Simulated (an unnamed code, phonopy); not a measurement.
# KBr: free energy at 0 K against volume, fitted and tested on a withheld row

System: KBr, 1 K and 1 Br in the cell, space group Fm-3m. From the study “How KBr (Fm-3m) expands on warming”.

Method: DFT PBE+D3(BJ), scalar-relativistic, plane waves, PAW (unnamed code). Settings shared by all rows: 8×8×8 k-mesh, fixed occupations.

The table, with one value held back:

```tsv
volume (Å³/atom)	free energy at 0 K (meV/atom)
35.381	1.13
35.914	1.11
36.56	2.08
37.165	?
37.779	6.53
38.404	9.96
```

**Question.** Fit the rows given and predict the free energy at 0 K at volume = 37.165 Å³/atom.

**Law.** Energy against volume follows the Birch–Murnaghan form, which is a polynomial in the Eulerian strain: second order (which fixes B′ at 4), a parabola in t = (V/37.165)^(−2/3) − 1. In symbols, E = c0 + c1 t + c2 t², with free energy at 0 K in meV/atom.

**Fit.** Least squares on 5 rows gives c0 = 3.8824, c1 = -203.223 and c2 = 3614.27.

```tsv
volume (Å³/atom)	t	computed	fit	computed − fit
35.381	0.033339	1.13	1.124	0.006
35.914	0.023089	1.11	1.117	-0.007
36.56	0.011002	2.08	2.084	-0.004
37.779	-0.010865	6.53	6.517	0.013
38.404	-0.021626	9.96	9.967	-0.007
```

The slope vanishes at t = 0.02811, so the minimum lies at V = 37.165 × (1 + t)^(−3/2) = 35.65 Å³/atom. There B = V d²E/dV² = (4/9)(1 + t)² (d²E/dt²) / V = 15.3 GPa.

**Prediction.** At volume = 37.165 Å³/atom, t = 0, so the law predicts 3.882 meV/atom. The computed value is 3.89 meV/atom, 0.008 above the prediction. The row lies between fitted rows, so this is an interpolation. The miss is about equal to the rms residual of the fit, 0.008.

Wall times in the study that this comes from, which may hold more runs than are used here (unnamed code, PBE+D3(BJ), KBr, 2 atoms, k-mesh 8×8×8), all on 4 threads of Arm Neoverse V1, shared host:

| run | cutoff | q-mesh | wall time |
| --- | --- | --- | --- |
| cell relaxation | 420 eV | – | 2.9 s |
| DFPT phonons and thermal expansion | 487.2 eV | 4×4×4 | 17 min |

[Logs are printed without paths, hosts, clocks, repeated set-up lines and the standing remarks that a program may print on its own settings, such as how far it seeks lower states.]

[Hosts, paths, dates, database ids (printed as entryN), source tags and the programs' standing remarks are cut or masked in the printed files.]

[A step with changed settings may run another functional than the one named; its input shows which.]
